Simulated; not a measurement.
# One crystal, many levels of theory: Te2Mo (layers cut from the bulk crystal)

Wanted: a ladder of band gaps for Te2Mo (layers cut from the bulk crystal), from density functionals to G0W0.

Calculated with an electronic-structure code; density functionals, hybrids and G0W0, plane waves, PAW.

## 1. The starting structure

The cell holds 12 atoms: 8 Te and 4 Mo. Its edges and angles: a = 3.436 Å, b = 3.436 Å, c = 70.500 Å, α = 90.0°, β = 90.0°, γ = 120.0°. It derives from Te2Mo. Regions: layer 1, 3 atoms (2 Te and 1 Mo); layer 2, 3 atoms (2 Te and 1 Mo); layer 3, 3 atoms (2 Te and 1 Mo); layer 4, 3 atoms (2 Te and 1 Mo). Vacuum lies along c.

The structure was relaxed with PBEsol-D3(BJ). At the settings of the band run the largest force is still 0.12 eV/Å. The runs that relaxed it are not among those shown. Spin-orbit coupling is left out unless a step names it. The default PAW set here is soft_2. Its files were made with PBE. The Coulomb interaction is cut off across the vacuum.

## 2. PBEsol on the 6×6×1 mesh

Levels along a band path and on the mesh show where this functional puts the band edges.

This step: DFT, PBEsol, plane waves, PAW.

input.yaml

```yaml
crystal:
  lattice:
    - [3.4364759577, 0.0, 0.0]
    - [-1.7182379789, 2.9760754789, 0.0]
    - [0.0, 0.0, 70.5]
  atoms:
    - { symbol: Te, position: [0.3333333333, 0.6666666667, 0.3323886752] }
    - { symbol: Mo, position: [0.6666666667, 0.3333333333, 0.3581347587] }
    - { symbol: Te, position: [0.3333333333, 0.6666666667, 0.3839389242] }
    - { symbol: Te, position: [0.6666666667, 0.3333333333, 0.4270085572] }
    - { symbol: Mo, position: [0.3333333333, 0.6666666667, 0.4527494713] }
    - { symbol: Te, position: [0.6666666667, 0.3333333333, 0.4784922028] }
    - { symbol: Te, position: [0.3333333333, 0.6666666667, 0.5215077972] }
    - { symbol: Mo, position: [0.6666666667, 0.3333333333, 0.5472505287] }
    - { symbol: Te, position: [0.3333333333, 0.6666666667, 0.5729914428] }
    - { symbol: Te, position: [0.6666666667, 0.3333333333, 0.6160610758] }
    - { symbol: Mo, position: [0.3333333333, 0.6666666667, 0.6418652413] }
    - { symbol: Te, position: [0.6666666667, 0.3333333333, 0.6676113248] }
  periodic: [true, true, false]
kpoints:
  mp_grid: { grid: [6, 6, 1] }
  band_path:
    path:
      - [0, 0, 0]
      - [0.5, 0, 0]
      - [0.3333333333333, 0.3333333333333, 0]
      - [0, 0, 0]
    npoints: 6
hamiltonian:
  xc: pbesol
scf:
  occupations: { method: fermi_dirac, width: 0.02 }
  n_extra_bands: 8
output:
  eigenvalues: true
  forces: true
  stress: true
```

Run with:

```bash
dft run input.yaml --threads 32 --pin off --max-ram 129024MiB --backend cuda --events-out ev --progress --plain --runs-dir out --devices 1 --max-vram 157GiB  # rebuilt from the run's record
```

Numbers of over 12 decimals in the logs are rounded to 6 here.

What it wrote:

```text
scf.n_extra_bands = 8 over 92 filled bands (N_el = 184.0): the run solves 100 bands
GPUs: using 1 of 1 available (devices: 1).
Engine: dft, aarch64-unknown-linux-gnu
Pseudopotentials: kind: paw
Pseudopotential: Te, paw, valence charge 16, recommended cutoff 420 eV (normal), Te.paw
Pseudopotential: Mo, paw, valence charge 14, recommended cutoff 420 eV (normal), Mo.paw
Functional definition: PBEsol
  exchange = pbesol_x
  correlation = pbesol_c
device memory: the entry about to start is reckoned to put 14.9 GiB on a device that reports 182.5 GiB free (of which the cap on the GPU budget leaves the run 157.0 GiB)
GPU FFT provider: cuFFT
GPU libraries: cuBLAS 13.8.1, cuFFT 12.4.0, cuSOLVER 12.3.2
GPU matrix products: emulated (plane waves: as basis.precision tells), large ones in fixed point in workspaces of 1.00 GiB
Crystal: 12 atoms, lattice volume = 721.018 Å³
Basis set: ecut = 420 eV, 13999 PW (Γ), exchange–correlation on 48×48×960 points (8 copies of the dense FFT grid, shifted against one another)
Bands: 100, of which v1, the nominal top of the filled ones, is band 92 counted from 1 (91 counted from 0)
Symmetry: 12 space group operations
Space group: P-3m1 (ITA 164), of the structure as read, at distance tolerance 9.0e-5 Å
k-points: 7 of 36
Non-local potential: Te, projectors of the file, l = 0: 2, l = 1: 2, l = 2: 2, l = 3: 2
Non-local potential: Mo, projectors of the file, l = 0: 3, l = 1: 2, l = 2: 2, l = 3: 1
PAW form: soft (Blöchl's): semilocal exchange-correlation on the pseudo side does not see the compensation charge
PAW frozen core: Te, regenerated for the run's functional, and the local potential with it (the file was generated under x = pbe(κ = 0.804, μ = 0.219515), c = pbe(β = 0.066725))
PAW frozen core: Mo, regenerated for the run's functional, and the local potential with it (the file was generated under x = pbe(κ = 0.804, μ = 0.219515), c = pbe(β = 0.066725))
PAW one-centre angular grid: Te, 590 points (default); XC on 64 Gauss nodes
PAW one-centre angular grid: Mo, 590 points (default); XC on 64 Gauss nodes
Initial density: superposition of atomic densities (neutral atoms: chi_scale 0, normalization atom), corrected by the library's trained network
Initial wavefunctions: pseudopotential atomic-orbital guess
GPU buffer pool allocated for 276480 grid points (all kernels)
GPU transforms: local potential and band sums: pruned to the plane-wave sphere, on 24×24×480
Functional: x = pbesol(κ = 0.804, μ = 0.123457), c = pbesol(β = 0.046)
SCF iter   1: F=—  HF=-74805.163005 eV  |F-HF|=—  |Δ(HF+E_count)|=         —  Δρ=3.88e-3  dr2=2.02e-1  ethr=1.77e-3  ⟨swp⟩=11.7  Hψ=4186  notcnv=0
preconditioner: auto → Resta (q_TF=auto, 2.173 Å⁻¹)  ε∞=4.4  [insulator: Δε(μ)=0.587 eV  Ē_g=6.388 eV  σ=0.020 eV  W_gap=1.00  n_scr=114 (ndim 8)  ℏωp=11.7 eV  f_vac=0.611  D(μ)=0.00/eV (n_scr^D=0)  ε∞_Penn≈4.4  vacuum switching on, ρ_ref=3.0e-3 e/Å³]
SCF iter   2: F=—  HF=-74805.158156 eV  |F-HF|=—  |Δ(HF+E_count)|=   4.85e-3  Δρ=2.39e-3  dr2=2.03e-1  ethr=1.10e-4  ⟨swp⟩=4.1  Hψ=1578  notcnv=0  defer=12
SCF iter   3: F=—  HF=-74805.146051 eV  |F-HF|=—  |Δ(HF+E_count)|=   1.21e-2  Δρ=1.46e-3  dr2=1.05e-2  ethr=1.10e-4  ⟨swp⟩=4.3  Hψ=1530  notcnv=0  defer=11
SCF iter   4: F=—  HF=-74805.149726 eV  |F-HF|=—  |Δ(HF+E_count)|=   3.67e-3  Δρ=7.11e-4  dr2=1.41e-2  ethr=5.71e-6  ⟨swp⟩=5.4  Hψ=1809  notcnv=0  defer=11
SCF iter   5: F=—  HF=-74805.148717 eV  |F-HF|=—  |Δ(HF+E_count)|=   1.01e-3  Δρ=1.75e-4  dr2=5.21e-4  ethr=5.71e-6  ⟨swp⟩=4.1  Hψ=1045  notcnv=0  defer=9
SCF iter   6: F=—  HF=-74805.148631 eV  |F-HF|=—  |Δ(HF+E_count)|=   8.61e-5  Δρ=1.20e-4  dr2=5.86e-4  ethr=2.83e-7  ⟨swp⟩=4.6  Hψ=1837  notcnv=0  defer=9
SCF iter   7: F=—  HF=-74805.148858 eV  |F-HF|=—  |Δ(HF+E_count)|=   2.27e-4  Δρ=4.85e-5  dr2=1.15e-4  ethr=2.83e-7  ⟨swp⟩=2.0  Hψ=869  notcnv=0  defer=9
SCF iter   8: F=—  HF=-74805.148567 eV  |F-HF|=—  |Δ(HF+E_count)|=   2.90e-4  Δρ=1.71e-5  dr2=4.41e-6  ethr=6.25e-8  ⟨swp⟩=3.0  Hψ=1007  notcnv=0  defer=9
SCF iter   9: F=—  HF=-74805.150076 eV  |F-HF|=—  |Δ(HF+E_count)|=   1.51e-3  Δρ=9.53e-6  dr2=1.29e-6  ethr=2.39e-9  ⟨swp⟩=3.0  Hψ=1512  notcnv=0  defer=9
SCF iter  10: F=—  HF=-74805.150076 eV  |F-HF|=—  |Δ(HF+E_count)|=   4.83e-9  Δρ=7.36e-6  dr2=1.38e-6  ethr=7.00e-10  ⟨swp⟩=3.0  Hψ=1595  notcnv=0  defer=9
SCF iter  11: F=—  HF=-74805.150076 eV  |F-HF|=—  |Δ(HF+E_count)|=   9.11e-8  Δρ=2.54e-6  dr2=2.45e-7  ethr=7.00e-10  ⟨swp⟩=3.0  Hψ=1118  notcnv=0  defer=9
SCF iter  12: F=-74805.150076 eV  HF=-74805.150076 eV  |F-HF|=2.57e-8  |Δ(HF+E_count)|=   1.27e-8  Δρ=9.03e-7  dr2=8.55e-9  ethr=5.43e-11  ⟨swp⟩=14.7  Hψ=3824  notcnv=0
SCF 1 converged in 12 iterations: F = -74805.150076 eV  dr2 = 8.55e-9
[...]
device memory: the entry about to start is reckoned to put 17.0 GiB on a device that reports 182.5 GiB free (of which the cap on the GPU budget leaves the run 157.0 GiB)
NSCF: frozen V_eff on 19 k-points
SCF converged after 12 iterations
Free energy (F): -74805.150076 eV
Harris-Foulkes:  -74805.150076 eV  (|F-HF|=2.57e-8)
Internal energy: -74805.150076 eV  (E = F + TS)
E sigma→0 (E₀):  -74805.150076 eV
Entropy (-TS):   -0.000000 eV (-0.000 meV/atom)
Fermi energy:    -4.269786 eV
--- Per-component energies (eV) ---
  E_band       = -5453.463075
  E_kinetic    = 3233.769191
  E_local      = -2657726.594657  (includes V_loc(G=0)·N_el)
  E_nonlocal   = -1877.743367
  E_hartree    = 1328153.316590
  E_xc         = -1726.664546
  E_vxc        = -1760.691144  (∫ρ·V_xc dr)
  E_paw        = -49257.794649  (= ΣΔE_a)
  E_vpaw       = -3628.772730  (= ΣTr[D̂ρ^β])
  E_aug_tail   = -0.001280  (compensation charges beyond the density's cutoff)
  E_ewald      = 1304392.726922
  E_core_change = 3.835719  (= ΣΔE_core)
  E_smearing   = -0.000000  (= −TS)
  E_closure    = 0.000000  (closes the sum)
  Σ components = -74805.150076   (vs F -74805.150076, Δ=0.00e0)
--- Forces (eV/Å), atoms counted from 1 ---
  atom   1  Te     0.00000000    -0.00000000    -0.11953292
  atom   2  Mo     0.00000000     0.00000000    -0.08569453
  atom   3  Te     0.00000000    -0.00000000    -0.04511108
  atom   4  Te     0.00000000     0.00000000     0.00769478
  atom   5  Mo     0.00000000    -0.00000000    -0.00492253
  atom   6  Te    -0.00000000     0.00000000    -0.01568583
  atom   7  Te     0.00000000    -0.00000000     0.01568583
  atom   8  Mo     0.00000000     0.00000000     0.00492253
  atom   9  Te     0.00000000    -0.00000000    -0.00769478
  atom  10  Te    -0.00000000     0.00000000     0.04511108
  atom  11  Mo    -0.00000000    -0.00000000     0.08569453
  atom  12  Te    -0.00000000     0.00000000     0.11953292
  max |Σ_I F_I| component: 4.16e-17 eV/Å
--- 2D stress c σ (N/m, compression-positive) ---
       10.043912       0.000000       0.000000
        0.000000      10.043912       0.000000
        0.000000       0.000000       0.000000
  P = ½ c Tr σ = 10.0439 N/m
--- Band table (eV; the first three rows and the last of 7) ---
[... rows of the band table ...]
```

It took 2 s on 1 × NVIDIA GB200 with 32 threads of Arm Neoverse V2, shared host; peak memory 1.3 GiB; 7.1 s of CPU time.

Numbers from this step:

```yaml
filled_bands: 92
gap: 0.5515 eV
valence_top_at: k = (0.083, 0.000, 0.000)
conduction_bottom_at: k = (0.222, 0.222, 0.000)
least_direct_gap: 0.9937 eV
cell_height: 70.5 Å
thickness_between_outer_atoms: 23.63 Å
ionisation_potential_top_face: 4.530 eV
electron_affinity_top_face: 3.978 eV
```

Over mesh and path the gap is 0.551 eV, from k = (0.083, 0.000, 0.000) to k = (0.222, 0.222, 0.000). The least direct gap found is 0.994 eV, at k = (0.333, 0.333, 0.000).

## 3. PBEsol+SOC on the 6×6×1 mesh

This run has two-component orbitals with spin-orbit coupling.

This step: DFT, PBEsol with spin-orbit coupling, plane waves, PAW.

Edit input.yaml of step 2 so:

```diff
@@ -23,7 +23,8 @@
     path:
-      - [0, 0, 0]
-      - [0.5, 0, 0]
-      - [0.3333333333333, 0.3333333333333, 0]
-      - [0, 0, 0]
-    npoints: 6
+      - [0.0, 0.0, 0.0]
+      - [0.5, 0.0, 0.0]
+      - [0.3333333333, 0.3333333333, 0.0]
+      - [0.0833333333, 0.0, 0.0]
+      - [0.2222222222, 0.2222222222, 0.0]
+    npoints: 1
 hamiltonian:
@@ -32,3 +33,6 @@
   occupations: { method: fermi_dirac, width: 0.02 }
-  n_extra_bands: 8
+  n_extra_bands: 16
+magnetization:
+  noncollinear: true
+  spin_orbit: true
 output:
```

What it wrote:

```text
[...]
GPUs: using 1 of 1 available (devices: 1).
[...]
non-collinear run that drives no moment, with spin-orbit: no starting moment large enough to seed its density (crystal.atoms[].spin), no starting occupations that ask for one, no magnetisation constraint and no magnetic field, so the semilocal B_xc is pinned to zero
[...]
GPU FFT provider: cuFFT
GPU libraries: cuBLAS 13.8.1, cuFFT 12.4.0, cuSOLVER 12.3.2
[...]
Crystal: 12 atoms, lattice volume = 721.018 Å³
Basis set: ecut = 420 eV, 13999 PW (Γ), exchange–correlation on 48×48×960 points (8 copies of the dense FFT grid, shifted against one another)
Bands: 200, of which v1, the nominal top of the filled ones, is band 184 counted from 1 (183 counted from 0)
Symmetry: 12 space group operations + 12 with time reversal
[...]
k-points: 7 of 36
[...]
atom   2  Mo     0.00000000     0.00000000    -0.08616861
  atom   3  Te     0.00000000    -0.00000000    -0.03345901
  atom   4  Te    -0.00000000     0.00000000    -0.00276132
  atom   5  Mo     0.00000000    -0.00000000    -0.00477437
  atom   6  Te    -0.00000000     0.00000000    -0.00508023
  atom   7  Te     0.00000000    -0.00000000     0.00508023
  atom   8  Mo    -0.00000000     0.00000000     0.00477437
  atom   9  Te     0.00000000    -0.00000000     0.00276132
  atom  10  Te     0.00000000     0.00000000     0.03345901
  atom  11  Mo    -0.00000000    -0.00000000     0.08616861
  atom  12  Te    -0.00000000     0.00000000     0.13155472
  max |Σ_I F_I| component: 5.20e-18 eV/Å
--- 2D stress c σ (N/m, compression-positive) ---
       10.218224       0.000000       0.000000
        0.000000      10.218224       0.000000
        0.000000       0.000000       0.000000
  P = ½ c Tr σ = 10.2182 N/m
--- Band table (eV; the first three rows and the last of 7) ---
[... rows of the band table ...]
  ° read free of the cell's end (the report's vacuum.weakly_bound_levels)
[key lines of the parts left out:]
SCF converged after 14 iterations
Magnetization: |M| = 0.0000 μB,  M = (+0.0000, +0.0000, +0.0000) μB
Free energy (F): -74830.926908 eV
Fermi energy:    -4.246009 eV
```

It took 3.2 s on 1 × NVIDIA GB200 with 32 threads; peak memory 2 GiB.

This step gave:

```
gap                             : 0.5903 eV
valence top at                  : Γ
conduction bottom at            : k = (0.222, 0.222, 0.000)
least direct gap                : 0.9488 eV
cell height                     : 70.5 Å
thickness between outer atoms   : 23.63 Å
ionisation potential (top face) : 4.547 eV
electron affinity (top face)    : 3.957 eV
```

Over mesh and listed points the gap is 0.590 eV, from k = Γ to k = (0.222, 0.222, 0.000). The least direct gap found is 0.949 eV, at k = (0.333, 0.333, 0.000). PBEsol+SOC against PBEsol: 0.590 − 0.551 = +0.039 eV. Mesh, set of files and cutoff are the same, but the valence top lies at another k point, so this need not be the shift of one pair of states. The spin-orbit run sees mesh and listed points alone, so its gap is an upper bound: the coupling can move an edge off these points, and the change over the zone, its sign included where it is small, is not known.

## 4. r2SCAN on the 6×6×1 mesh

r2SCAN is a meta-GGA: it depends on the kinetic-energy density as well as on the density and its gradient.

This step: DFT, r2SCAN, plane waves, PAW.

Edit input.yaml of step 3 so:

```diff
@@ -30,9 +30,6 @@
 hamiltonian:
-  xc: pbesol
+  xc: r2scan
 scf:
-  occupations: { method: fermi_dirac, width: 0.02 }
-  n_extra_bands: 16
-magnetization:
-  noncollinear: true
-  spin_orbit: true
+  occupations: { method: fixed }
+  n_extra_bands: 8
 output:
```

What it wrote:

```text
[...]
GPUs: using 1 of 1 available (devices: 1).
[...]
GPU FFT provider: cuFFT
GPU libraries: cuBLAS 13.8.1, cuFFT 12.4.0, cuSOLVER 12.3.2
[...]
Crystal: 12 atoms, lattice volume = 721.018 Å³
Basis set: ecut = 500 eV, 18401 PW (Γ), exchange–correlation on 108×108×2160 points (64 copies of the dense FFT grid, shifted against one another)
[...]
atom  11  Mo     0.00000000    -0.00000000     0.09190713
  atom  12  Te    -0.00000000     0.00000000     0.28883246
  max |Σ_I F_I| component: 2.31e-18 eV/Å
--- 2D stress c σ (N/m, compression-positive) ---
       22.069075       0.000000       0.000000
        0.000000      22.069075       0.000000
        0.000000       0.000000       0.000000
  P = ½ c Tr σ = 22.0691 N/m
--- Band table (eV; the first three rows and the last of 7) ---
[... rows of the band table ...]
[key lines of the parts left out:]
SCF converged after 11 iterations
Free energy (F): -75831.685516 eV
Fermi energy:    -4.646239 eV
```

Elapsed: 2.4 s, on 1 × NVIDIA GB200 with 32 threads; peak memory 2.2 GiB.

This step gave:

| Property | Result |
| --- | --- |
| gap | 0.7266 eV |
| valence top at | Γ |
| conduction bottom at | k = (0.222, 0.222, 0.000) |
| least direct gap | 1.125 eV |
| ionisation potential (top face) | 4.646 eV |
| electron affinity (top face) | 3.920 eV |

Over mesh and listed points the gap is 0.727 eV, from k = Γ to k = (0.222, 0.222, 0.000). The least direct gap found is 1.125 eV, at k = (0.333, 0.333, 0.000). On the 6×6×1 mesh alone the same run gives 0.764 eV, so that mesh misses an edge of r2SCAN: 0.764 − 0.727 = +0.037 eV. r2SCAN against PBEsol: 0.727 − 0.551 = +0.176 eV. The runs also differ in plane-wave cutoff (420 eV and 500 eV), and the valence top lies at another k point, so how much of this comes from the functional alone is not known.

## 5. HSE06 on the 6×6×1 mesh

HSE06 mixes in a quarter of exact exchange at short range.

This step: DFT, HSE06, plane waves, PAW.

Edit input.yaml of step 4 so:

```diff
@@ -30,3 +30,3 @@
 hamiltonian:
-  xc: r2scan
+  xc: hse06
 scf:
@@ -36,3 +36 @@
   eigenvalues: true
-  forces: true
-  stress: true
```

What it wrote:

```text
[...]
GPUs: using 1 of 1 available (devices: 1).
[...]
davidson cushion auto → on  (no smearing: the cushion is to keep the highest requested band from converging to the state above it; pin scf.eigensolver.cushion to override)
[...]
Crystal: 12 atoms, lattice volume = 721.018 Å³
Basis set: ecut = 420 eV, 13999 PW (Γ)
Bands: 100, of which v1, the nominal top of the filled ones, is band 92 counted from 1 (91 counted from 0)
[...]
Free energy (F): -75709.809284 eV
Frozen-core exchange: fock
[...]
Internal energy: -75709.809284 eV  (E = F + TS)
E sigma→0 (E₀):  -75709.809284 eV
Fermi energy:    -4.800568 eV
[...]
--- Band table (eV; the first three rows and the last of 7) ---
[... rows of the band table ...]
  the weakly bound empty levels are not read free of the cell's end (exact_exchange)
```

It took 22 s on 1 × NVIDIA GB200 with 32 threads; peak memory 5.4 GiB; 4.6 min of CPU time.

This step gave:

- gap: 0.9747 eV
- valence top at: Γ
- conduction bottom at: k = (0.222, 0.222, 0.000)
- least direct gap: 1.407 eV
- ionisation potential (top face): 4.800 eV
- electron affinity (top face): 3.826 eV
- exact-exchange fraction: 0.25

Over mesh and listed points the gap is 0.975 eV, from k = Γ to k = (0.222, 0.222, 0.000). The least direct gap found is 1.407 eV, at k = (0.333, 0.333, 0.000). On the 6×6×1 mesh alone the same run gives 1.021 eV, so that mesh misses an edge of HSE06: 1.021 − 0.975 = +0.046 eV. HSE06 against PBEsol: 0.975 − 0.551 = +0.424 eV. Mesh, set of files and cutoff are the same, but the valence top lies at another k point, so this need not be the shift of one pair of states.

(Continued in part 2 of 2.)

[Paths, hosts, dates, memory and timing lines, banners, echoed tables and standing remarks are left out of the program output.]

[Logs are printed without paths, hosts, clocks, repeated set-up lines and the standing remarks that a program may print on its own settings, such as how far it seeks lower states.]

[Runs of the session that timed out or met a known fault of the program may be left out.]

[Cells called generated may have been cut or substituted from an entry of the Crystallography Open Database or the Materials Project.]

[Hosts, paths, dates, database ids (printed as entryN), source tags and the programs' standing remarks are cut or masked in the printed files.]
